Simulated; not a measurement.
**Collinear magnetic orders of EuP3**

A self-consistent run ends on one state, which hangs on the start. Several orders of EuP3 are therefore started and their energies compared.

Program: an electronic-structure code. Level of theory: PBEsol with U = 6 eV on Eu f; plane-wave spin-polarised DFT, collinear, default PAW files, self-consistent single point. Results are calculated unless marked as measured.

## 1. The structure

It takes space group C2/m (No. 12, monoclinic). The conventional cell has a = 8.956 Å, b = 7.241 Å, c = 5.575 Å, α = 90.00°, β = 112.86°, γ = 90.00°. Nearest to Eu lie 10 P at 2.96 to 3.40 Å. Nearest to P lie 3 P at 2.20 to 3.44 Å and 4 Eu at 2.96 to 3.40 Å. Nearest to P lie 4 P at 2.20 to 3.32 Å and 2 Eu at 3.13 to 3.38 Å. Farther neighbours are not listed.

## 2. Start 1: ferro ++

The first start has every moment pointing the same way.

The input, input.yaml:

```yaml
crystal:
  lattice:
    - [4.4780938477, -3.62029301, 0.0]
    - [4.4780938477, 3.62029301, 0.0]
    - [-2.1660159841, 0.0, 5.1374208114]
  atoms:
    - { symbol: Eu, position: [0.83700755, 0.83700755, 0.14724411], spin: 7.0 }
    - { symbol: Eu, position: [0.16299245, 0.16299245, 0.85275589], spin: 7.0 }
    - { symbol: P, position: [0.61791313, 0.10184328, 0.68387863] }
    - { symbol: P, position: [0.10184328, 0.61791313, 0.68387863] }
    - { symbol: P, position: [0.38208687, 0.89815672, 0.31612137] }
    - { symbol: P, position: [0.89815672, 0.38208687, 0.31612137] }
    - { symbol: P, position: [0.49282662, 0.49282662, 0.69839662] }
    - { symbol: P, position: [0.50717338, 0.50717338, 0.30160338] }
magnetization:
  spin_polarized: true
kpoints:
  mp_grid: { grid: [6, 6, 8] }
hamiltonian:
  xc: pbesol
  hubbard:
    sites: [{ species: Eu, l: f, u_eff: 6.0 }]
    projectors: ortho-atomic
scf:
  occupations: { method: fermi_dirac, width: 0.1 }
checkpoint:
  write: ground.run
  compress: false
  write_wavefunctions: false
  write_every: 100000
output:
  write_density: true
  write_potential: true
  elf: true
  volumetric_format: npy
```

Run with:

```
$ dft run input.yaml --threads 4 --pin off --max-ram 15360MiB --backend cpu --events-out ev --progress --plain --runs-dir out
```

Numbers of over 12 decimals in the logs are rounded to 6 here.

The log of the run:

```text
Engine: dft, aarch64-unknown-linux-gnu
Pseudopotentials: kind: paw
Pseudopotential: Eu, paw, valence charge 17, recommended cutoff 420 eV (normal), Eu.paw
Pseudopotential: P, paw, valence charge 5, recommended cutoff 420 eV (normal), P.paw
Functional definition: PBEsol
  exchange = pbesol_x
  correlation = pbesol_c
Crystal: 8 atoms, lattice volume = 166.576 Å³
Basis set: ecut = 420 eV, 3265 PW (Γ)
Bands: 52, of which v1, the nominal top of the filled ones, is band 32 counted from 1 (31 counted from 0)
Symmetry: 4 space group operations
Space group: C2/m (ITA 12), of the structure as read, at distance tolerance 5.5e-5 Å
Magnetic group: BNS 12.58 (UNI 65), of the structure as read, at distance tolerance 5.5e-5 Å
k-points: 89 of 288
Non-local potential: Eu, projectors of the file, l = 0: 3, l = 1: 2, l = 2: 2, l = 3: 3
Non-local potential: P, projectors of the file, l = 0: 2, l = 1: 2, l = 2: 2
PAW form: soft (Blöchl's): semilocal exchange-correlation on the pseudo side does not see the compensation charge
PAW frozen core: Eu, regenerated for the run's functional, and the local potential with it (the file was generated under x = pbe(κ = 0.804, μ = 0.219515), c = pbe(β = 0.066725))
PAW frozen core: P, regenerated for the run's functional, and the local potential with it (the file was generated under x = pbe(κ = 0.804, μ = 0.219515), c = pbe(β = 0.066725))
PAW one-centre angular grid: Eu, 590 points (default); XC on 64 Gauss nodes
PAW one-centre angular grid: P, 110 points (default); XC on 64 Gauss nodes
Initial density: superposition of atomic densities (chi_scale 0.1, normalization cell)
Initial wavefunctions: pseudopotential atomic-orbital guess
Functional: x = pbesol(κ = 0.804, μ = 0.123457), c = pbesol(β = 0.046)
SCF iter   1: F=—  HF=-21771.054354 eV  |F-HF|=—  |Δ(HF+E_count)|=         —  Δρ=4.58e-2 (↑4.58e-2 ↓2.94e-2)  dr2=5.01e0  dr2_m=1.03e0  M=13.954 μB ∫|m|=14.107 μB  β_m=0.30  ethr=3.10e-3  ⟨swp⟩=7.6  Hψ=48802  notcnv=0  defer=482
preconditioner: auto → Kerker (q_TF=auto, 2.326 Å⁻¹)  [metal: Δε(μ)=0.009 eV  Ē_g=12.348 eV  σ=0.100 eV  W_gap=0.02  n_scr=40 (ndim 8)  ℏωp=22.3 eV  f_vac=0.000  D(μ)=0.77/eV (n_scr^D=0)]
spin=Collinear: Kerker preconditioning applied to the charge; magnetization (m = ρ↑ − ρ↓) channel mixes plain (no charge-response kernel on spin).
SCF iter   2: F=—  HF=-21772.351325 eV  |F-HF|=—  |Δ(HF+E_count)|=    1.30e0  Δρ=3.01e-2 (↑3.01e-2 ↓2.06e-2)  dr2=2.48e0  dr2_m=4.57e-1  M=13.984 μB ∫|m|=14.151 μB  β_m=0.51  ethr=3.10e-3  ⟨swp⟩=3.1  Hψ=19807  notcnv=0
SCF iter   3: F=—  HF=-21774.052819 eV  |F-HF|=—  |Δ(HF+E_count)|=    1.70e0  Δρ=1.20e-2 (↑1.20e-2 ↓6.58e-3)  dr2=6.26e-1  dr2_m=4.22e-2  M=14.023 μB ∫|m|=14.292 μB  β_m=0.65  ethr=3.10e-3  ⟨swp⟩=5.7  Hψ=31126  notcnv=0  defer=12
SCF iter   4: F=—  HF=-21774.162086 eV  |F-HF|=—  |Δ(HF+E_count)|=   1.09e-1  Δρ=3.14e-3 (↑3.14e-3 ↓2.54e-3)  dr2=4.14e-2  dr2_m=4.82e-3  M=14.025 μB ∫|m|=14.337 μB  β_m=0.75  ethr=9.78e-4  ⟨swp⟩=7.2  Hψ=29380  notcnv=0  defer=164
SCF iter   5: F=—  HF=-21774.223048 eV  |F-HF|=—  |Δ(HF+E_count)|=   6.10e-2  Δρ=1.56e-3 (↑1.56e-3 ↓9.56e-4)  dr2=9.76e-3  dr2_m=6.84e-4  M=14.015 μB ∫|m|=14.306 μB  β_m=0.88  ethr=6.47e-5  ⟨swp⟩=3.4  Hψ=17611  notcnv=0  defer=34
SCF iter   6: F=—  HF=-21774.235321 eV  |F-HF|=—  |Δ(HF+E_count)|=   1.23e-2  Δρ=5.28e-4 (↑5.28e-4 ↓2.16e-4)  dr2=7.93e-4  dr2_m=9.27e-5  M=14.012 μB ∫|m|=14.299 μB  β_m=0.94  ethr=1.52e-5  ⟨swp⟩=2.8  Hψ=17088  notcnv=0  defer=17
SCF iter   7: F=—  HF=-21774.237098 eV  |F-HF|=—  |Δ(HF+E_count)|=   1.78e-3  Δρ=4.62e-4 (↑4.62e-4 ↓6.43e-5)  dr2=4.02e-4  dr2_m=8.60e-5  M=14.010 μB ∫|m|=14.293 μB  β_m=0.97  ethr=1.24e-6  ⟨swp⟩=2.9  Hψ=18047  notcnv=0  defer=13
Initial density: handed on by an earlier stage of this run
iter 1 solved again at ethr=1.04e-6 eV; its pass at ethr=1.56e-6 eV (dr2=6.63e-4 eV) is discarded
SCF iter   1: F=—  HF=-21774.237194 eV  |F-HF|=—  |Δ(HF+E_count)|=         —  Δρ=6.58e-4 (↑6.58e-4 ↓6.43e-5)  dr2=7.73e-4  dr2_m=1.72e-4  M=14.009 μB ∫|m|=14.291 μB  ethr=1.04e-6  ⟨swp⟩=3.3  Hψ=94926  notcnv=0  defer=4
iteration 1: the SCF starts in the orbital order of the open f shells that the search before it chose, by its bands or by converging an SCF in each of two, with that order's moments; no other order was found more than 0.2 meV higher (one found slightly lower counts as degenerate)
preconditioner: auto → Kerker (q_TF=auto, 2.326 Å⁻¹)  [metal: Δε(μ)=0.015 eV  Ē_g=12.004 eV  σ=0.100 eV  W_gap=0.04  n_scr=40 (ndim 8)  ℏωp=22.3 eV  f_vac=0.000  D(μ)=0.65/eV (n_scr^D=0)]
spin=Collinear: Kerker preconditioning applied to the charge; magnetization (m = ρ↑ − ρ↓) channel mixes plain (no charge-response kernel on spin).
SCF iter   2: F=—  HF=-21774.238455 eV  |F-HF|=—  |Δ(HF+E_count)|=         —  Δρ=9.87e-4 (↑9.87e-4 ↓2.54e-4)  dr2=3.01e-3  dr2_m=2.52e-4  M=14.011 μB ∫|m|=14.298 μB  β_m=0.30  ethr=1.04e-6  ⟨swp⟩=3.8  Hψ=20072  notcnv=0
Mixer restart at iter 2: flushing history
SCF iter   3: F=—  HF=-21774.237418 eV  |F-HF|=—  |Δ(HF+E_count)|=   1.04e-3  Δρ=3.17e-4 (↑3.17e-4 ↓1.65e-4)  dr2=7.82e-4  dr2_m=1.27e-5  M=14.011 μB ∫|m|=14.296 μB  β_m=0.36  ethr=1.04e-6  ⟨swp⟩=2.8  Hψ=17814  notcnv=0  defer=23
SCF iter   4: F=—  HF=-21774.237236 eV  |F-HF|=—  |Δ(HF+E_count)|=   1.83e-4  Δρ=9.92e-5 (↑8.27e-5 ↓9.92e-5)  dr2=2.04e-4  dr2_m=1.10e-6  M=14.010 μB ∫|m|=14.295 μB  β_m=0.68  ethr=1.04e-6  ⟨swp⟩=1.8  Hψ=10941  notcnv=0  defer=27
SCF iter   5: F=—  HF=-21774.237170 eV  |F-HF|=—  |Δ(HF+E_count)|=   6.58e-5  Δρ=3.93e-5 (↑3.93e-5 ↓2.46e-5)  dr2=6.07e-6  dr2_m=4.11e-7  M=14.010 μB ∫|m|=14.294 μB  β_m=0.84  ethr=3.18e-7  ⟨swp⟩=2.9  Hψ=16910  notcnv=0  defer=30
SCF iter   6: F=—  HF=-21774.237171 eV  |F-HF|=—  |Δ(HF+E_count)|=   7.99e-7  Δρ=1.86e-5 (↑1.86e-5 ↓5.29e-6)  dr2=7.09e-7  dr2_m=1.26e-7  M=14.010 μB ∫|m|=14.293 μB  β_m=0.86  ethr=9.48e-9  ⟨swp⟩=2.1  Hψ=15223  notcnv=0  defer=30
SCF iter   7: F=-21774.237170 eV  HF=-21774.237170 eV  |F-HF|=1.17e-8  |Δ(HF+E_count)|=   4.41e-7  Δρ=2.50e-6 (↑2.50e-6 ↓2.22e-6)  dr2=4.46e-8  dr2_m=7.97e-10  M=14.010 μB ∫|m|=14.293 μB  ethr=1.56e-10  ⟨swp⟩=10.1  Hψ=50688  notcnv=0
SCF 1 converged in 7 iterations: F = -21774.237170 eV  dr2 = 4.46e-8
  greatest PAW one-centre occupation: 1.000 electrons in one spin orbital (limit 2), on the Eu atom at site 1 (counted from 0), in its partial waves of l = 0
SCF converged after 14 iterations (7 of them in the search for the orbital order of the open f shells)
Magnetization: 14.0099 μB (39.0050 up, 24.9950 down)
Absolute magnetization: 14.2938 μB (∫|ρ↑−ρ↓|, with the PAW one-centre terms)
Spin contamination: 0.0545 ħ² per cell (⟨S²⟩ above its minimum at these occupations)
Per-site moments (μB) at R_I (Å): [(6.853984, 1.222043), (6.853984, 1.222043), (-0.021385, 0.907509), (-0.021385, 0.907509), (-0.021385, 0.907509), (-0.021385, 0.907509), (-0.00558296, 0.907509), (-0.00558296, 0.907509)]
Free energy (F): -21774.237170 eV
Harris-Foulkes:  -21774.237170 eV  (|F-HF|=1.17e-8)
Internal energy: -21774.213789 eV  (E = F + TS)
E sigma→0 (E₀):  -21774.225480 eV
Entropy (-TS):   -0.023381 eV (-2.923 meV/atom)
Fermi energy:    10.066144 eV
--- Per-component energies (eV) ---
  E_band       = 35.540082
  E_kinetic    = 1126.799553
  E_local      = -4624.395882  (includes V_loc(G=0)·N_el)
  E_nonlocal   = 1167.813277
  E_hartree    = 1839.464568
  E_xc         = -719.374005
  E_vxc        = -770.999995  (∫ρ·V_xc dr)
  E_hubbard    = 0.472858  (on-site DFT+U / exact-exchange correction)
  E_vhub       = -40.726982  (the Hubbard potential's part of the band-sum identity)
  E_paw        = -15905.727090  (= ΣΔE_a)
  E_vpaw       = -501.883296  (= ΣTr[D̂ρ^β])
  E_aug_tail   = 0.000018  (compensation charges beyond the density's cutoff)
  E_ewald      = -4660.717324
  E_core_change = 1.450239  (= ΣΔE_core)
  E_smearing   = -0.023381  (= −TS)
  E_closure    = -0.000000  (closes the sum)
  Σ components = -21774.237170   (vs F -21774.237170, Δ=0.00e0)
--- Band table (eV; the first three rows and the last of 178) ---
  k-point 0 ↑: bands = [... 28 lower, 8.1932, 8.2003, 8.2093, 8.2181, 8.2284, 8.2980, 8.3098, 8.3664, ... 16 higher]
  k-point 1 ↑: bands = [... 28 lower, 8.1900, 8.1965, 8.2135, 8.2214, 8.2318, 8.2857, 8.2874, 8.3923, ... 16 higher]
  k-point 2 ↑: bands = [... 28 lower, 8.1792, 8.1942, 8.1964, 8.2370, 8.2371, 8.2581, 8.2900, 8.3668, ... 16 higher]
  k-point 88 ↓: bands = [... 28 lower, 11.9970, 12.2219, 12.4451, 12.6085, 13.1856, 13.4429, 13.6790, 14.3343, ... 16 higher]
Occupation matrices written to <dir>
```

It took 73 s on 4 threads of Arm Neoverse V2, shared host; peak memory 1.4 GiB; 4.4 min of CPU time.

Site moment by atom:

```
atom  site moment (μB)
 Eu1              6.85
 Eu2              6.85
  P3             -0.02
  P4             -0.02
  P5             -0.02
  P6             -0.02
  P7             -0.01
  P8             -0.01
```

The run ends ferromagnetic, with moments up to 6.85 μB.

Spin density in the ac plane of the conventional cell at fractional y = 0.000, with atoms of Eu and P within 0.2 Å of it.

Ten even steps from '_' (0 e/Å³) to '@' (14 e/Å³), each cell a mean:
```
________::::______________________________________
______==@@==______________________________________
____..##%%::______________________________________
______::..________________________________________
__________________________________________________
__________________________________________________
__________________________________________________
__________________________________________________
__________________________________________________
__________________________________________________
__________________________________________________
________________________________________::++::____
______________________________________..##@@--____
______________________________________..++==..____
________________________________________..________
```
Columns run along a (9.0 Å), rows up along c (5.6 Å), edges of the conventional cell, whose origin can differ from the input's. Atoms in or near the plane, at fractional coordinates: Eu at (0.84, 0.15), Eu at (0.16, 0.85), P at (0.49, 0.70), P at (0.51, 0.30).

Valence density in the ac plane of the conventional cell at fractional y = 0.000, with atoms of Eu and P within 0.2 Å of it. It is the smooth field of the valence electrons, not physical close to the nuclei.

Ten steps, logarithmic in the rise over the least value, from '0' (0 e/Å³) to '9' (13 e/Å³), each cell a mean:
```
0146876310001111112332100
1369986310112332111110000
1479985201233333100000000
2478753112332333100000000
1345421012320232100000000
0122100012333331000000000
0000000012334321000000000
0000000001233332100000000
0000000001234333210000110
0000000001332233210023331
1000000002331133111356652
1000000012333332112589863
0000000012333221014799852
0001122111222100025798741
0013554211111000124676410
```
Columns run along a (9.0 Å), rows up along c (5.6 Å), edges of the conventional cell, whose origin can differ from the input's. Atoms in or near the plane, at fractional coordinates: Eu at (0.84, 0.15), Eu at (0.16, 0.85), P at (0.49, 0.70), P at (0.51, 0.30).

ELF in the ac plane of the conventional cell at fractional y = 0.000, with atoms of Eu and P within 0.2 Å of it. It is the smooth field of the valence electrons, not physical close to the nuclei.

Ten even steps from '0' (0.02) to '9' (0.95), each cell a mean:
```
0157777400113566213553100
0475257400246899510110000
1673266202466899720000110
1677773014630389720001110
1467630035510287410001110
0132100136523675200001110
0000000135678874200000100
0000000024689875310000000
0011000013688656420000110
0011100014772036520024541
0011100037850046310367763
0011000159983454202765773
0000000149998642015731673
0000232126886310026745751
0014676312432111026777520
```
Columns run along a (9.0 Å), rows up along c (5.6 Å), edges of the conventional cell, whose origin can differ from the input's. Atoms in or near the plane, at fractional coordinates: Eu at (0.84, 0.15), Eu at (0.16, 0.85), P at (0.49, 0.70), P at (0.51, 0.30).

## 3. Start 2: antiferro +−

Now an order with opposed moments, at the same cutoff and smearing.

Edit input.yaml of step 2 so:

```diff
@@ -7,3 +7,3 @@
     - { symbol: Eu, position: [0.83700755, 0.83700755, 0.14724411], spin: 7.0 }
-    - { symbol: Eu, position: [0.16299245, 0.16299245, 0.85275589], spin: 7.0 }
+    - { symbol: Eu, position: [0.16299245, 0.16299245, 0.85275589], spin: -7.0 }
     - { symbol: P, position: [0.61791313, 0.10184328, 0.68387863] }
@@ -30,6 +30 @@
   write_every: 100000
-output:
-  write_density: true
-  write_potential: true
-  elf: true
-  volumetric_format: npy
```

The log of the run:

```text
[...]
Crystal: 8 atoms, lattice volume = 166.576 Å³
Basis set: ecut = 420 eV, 3265 PW (Γ)
Bands: 52, of which v1, the nominal top of the filled ones, is band 32 counted from 1 (31 counted from 0)
Symmetry: 2 space group operations
[...]
k-points: 89 of 288 (time reversal used)
[...]
Starting magnetic order: antiferromagnet; an inversion exchanges its spin sublattices: spin-degenerate at every k-point
[...]
SCF iter   1: F=—  HF=-21771.046823 eV  |F-HF|=—  |Δ(HF+E_count)|=         —  Δρ=3.84e-2 (↑3.84e-2 ↓3.84e-2)  dr2=5.00e0  dr2_m=1.03e0  M=0.000 μB ∫|m|=13.979 μB  β_m=0.30  ethr=3.10e-3  ⟨swp⟩=7.7  Hψ=49511  notcnv=0  defer=126
[...]
SCF iter   8: F=-21774.228526 eV  HF=-21774.228526 eV  |F-HF|=4.07e-10  |Δ(HF+E_count)|=   2.35e-8  Δρ=1.57e-6 (↑1.51e-6 ↓1.57e-6)  dr2=2.02e-8  dr2_m=1.65e-10  M=-0.000 μB ∫|m|=14.204 μB  ethr=1.56e-10  ⟨swp⟩=7.0  Hψ=43118  notcnv=0
SCF 1 converged in 8 iterations: F = -21774.228526 eV  dr2 = 2.02e-8
[...]
SCF converged after 16 iterations (8 of them in the search for the orbital order of the open f shells)
Magnetization: -0.0000 μB (32.0000 up, 32.0000 down)
Absolute magnetization: 14.2045 μB (∫|ρ↑−ρ↓|, with the PAW one-centre terms)
[...]
Per-site moments (μB) at R_I (Å): [(6.852704, 1.222043), (-6.852709, 1.222043), (0.00424486, 0.907509), (0.00424486, 0.907509), (-0.00424469, 0.907509), (-0.00424469, 0.907509), (-0.00554574, 0.907509), (0.00554608, 0.907509)]
Free energy (F): -21774.228526 eV
[...]
Internal energy: -21774.205228 eV  (E = F + TS)
E sigma→0 (E₀):  -21774.216877 eV
Entropy (-TS):   -0.023299 eV (-2.912 meV/atom)
Fermi energy:    10.076626 eV
[...]
--- Band table (eV; the first three rows and the last of 178) ---
  k-point 0 ↑: bands = [... 28 lower, 8.3405, 8.3671, 8.8010, 9.9107, 10.2598, 10.8726, 11.4858, 12.5793, ... 16 higher]
  k-point 1 ↑: bands = [... 28 lower, 8.3668, 8.3720, 8.7317, 10.0007, 10.2540, 11.2910, 11.5678, 12.1040, ... 16 higher]
  k-point 2 ↑: bands = [... 28 lower, 8.3419, 8.3666, 8.6245, 10.2476, 10.2701, 11.2612, 11.7614, 12.2143, ... 16 higher]
  k-point 88 ↓: bands = [... 28 lower, 8.2936, 8.4598, 8.7183, 8.9567, 10.5947, 10.7943, 11.4499, 11.8754, ... 16 higher]
Occupation matrices written to <dir>
```

Run time: 1.8 min. Hardware: 4 threads; peak memory 1.6 GiB; 7 min of CPU time.

Site moment by atom:

| atom | site moment (μB) |
| --- | --- |
| Eu1 | 6.85 |
| Eu2 | -6.85 |
| P3 | 0.00 |
| P4 | 0.00 |
| P5 | 0.00 |
| P6 | 0.00 |
| P7 | -0.01 |
| P8 | 0.01 |

The run ends antiferromagnetic, with moments up to 6.85 μB, 1.08 meV an atom above the first run in free energy.

## 4. Run 3 (antiferro q=(0,1/2,1/2) +−−+)

Wavevectors q are in fractions of the reciprocal vectors of the first cell as typed.

The cell is doubled to 16 atoms to hold this order.

The input, input.yaml:

```yaml
crystal:
  lattice:
    - [4.4780938477, -3.62029301, 0.0]
    - [8.9561876954, 7.24058602, 0.0]
    - [2.3120778636, 3.62029301, 5.1374208114]
  atoms:
    - { symbol: Eu, position: [0.83700755, 0.34488172, 0.14724411], spin: 7.0 }
    - { symbol: Eu, position: [0.83700755, 0.84488172, 0.14724411], spin: -7.0 }
    - { symbol: Eu, position: [0.16299245, 0.65511828, 0.85275589], spin: -7.0 }
    - { symbol: Eu, position: [0.16299245, 0.15511828, 0.85275589], spin: 7.0 }
    - { symbol: P, position: [0.61791313, 0.708982325, 0.68387863] }
    - { symbol: P, position: [0.61791313, 0.208982325, 0.68387863] }
    - { symbol: P, position: [0.10184328, 0.96701725, 0.68387863] }
    - { symbol: P, position: [0.10184328, 0.46701725, 0.68387863] }
    - { symbol: P, position: [0.38208687, 0.291017675, 0.31612137] }
    - { symbol: P, position: [0.38208687, 0.791017675, 0.31612137] }
    - { symbol: P, position: [0.89815672, 0.03298275, 0.31612137] }
    - { symbol: P, position: [0.89815672, 0.53298275, 0.31612137] }
    - { symbol: P, position: [0.49282662, 0.897215, 0.69839662] }
    - { symbol: P, position: [0.49282662, 0.397215, 0.69839662] }
    - { symbol: P, position: [0.50717338, 0.102785, 0.30160338] }
    - { symbol: P, position: [0.50717338, 0.602785, 0.30160338] }
magnetization:
  spin_polarized: true
kpoints:
  mp_grid: { grid: [6, 4, 7] }
hamiltonian:
  xc: pbesol
  hubbard:
    sites: [{ species: Eu, l: f, u_eff: 6.0 }]
    projectors: ortho-atomic
scf:
  occupations: { method: fermi_dirac, width: 0.1 }
checkpoint:
  write: ground.run
  compress: false
  write_wavefunctions: false
  write_every: 100000
```

The log of the run:

```text
[...]
Crystal: 16 atoms, lattice volume = 333.152 Å³
Basis set: ecut = 420 eV, 6539 PW (Γ)
Bands: 100, of which v1, the nominal top of the filled ones, is band 64 counted from 1 (63 counted from 0)
Symmetry: 2 space group operations
[...]
k-points: 86 of 168
[...]
k-point 1 ↑: bands = [... 60 lower, 8.7153, 8.7997, 8.9738, 10.0214, 10.2544, 10.9441, 11.2888, 11.4072, ... 32 higher]
  k-point 2 ↑: bands = [... 60 lower, 8.6073, 8.7396, 9.0238, 10.2865, 10.3284, 10.9071, 10.9930, 11.4242, ... 32 higher]
  k-point 85 ↓: bands = [... 60 lower, 8.5639, 8.6545, 8.8445, 9.0144, 10.6032, 10.8737, 11.1711, 11.2066, ... 32 higher]
Occupation matrices written to <dir>
[key lines of the parts left out:]
SCF converged after 17 iterations (10 of them in the search for the orbital order of the open f shells)
Magnetization: 0.0000 μB (64.0000 up, 64.0000 down)
Free energy (F): -43548.467247 eV
Fermi energy:    10.071938 eV
```

Wall time 6.6 min (4 threads); peak memory 4.5 GiB; 26 min of CPU time.

Site moment by atom:

| atom | site moment (μB) |
| --- | --- |
| Eu1 | 6.85 |
| Eu2 | -6.85 |
| Eu3 | -6.85 |
| Eu4 | 6.85 |
| P5 | 0.01 |
| P6 | -0.01 |
| P7 | 0.00 |
| P8 | 0.00 |
| P9 | -0.01 |
| P10 | 0.01 |
| P11 | 0.00 |
| P12 | 0.00 |
| P13 | 0.01 |
| P14 | -0.01 |
| P15 | -0.01 |
| P16 | 0.01 |

The run ends antiferromagnetic, with moments up to 6.85 μB, 0.443 meV an atom above the first run in free energy.

(Continued in part 2 of 2.)

[Logs and program files are shortened in this print: banners, set-up blocks, solver, clock and traceback lines can be left out without a mark of their own.]

[Logs are printed without paths, hosts, clocks, repeated set-up lines and the standing remarks that a program may print on its own settings, such as how far it seeks lower states.]

[Hosts, paths, dates, database ids (printed as entryN), source tags and the programs' standing remarks are cut or masked in the printed files.]

[Where a cell is said to come from a database of computed structures, the database is the Materials Project.]
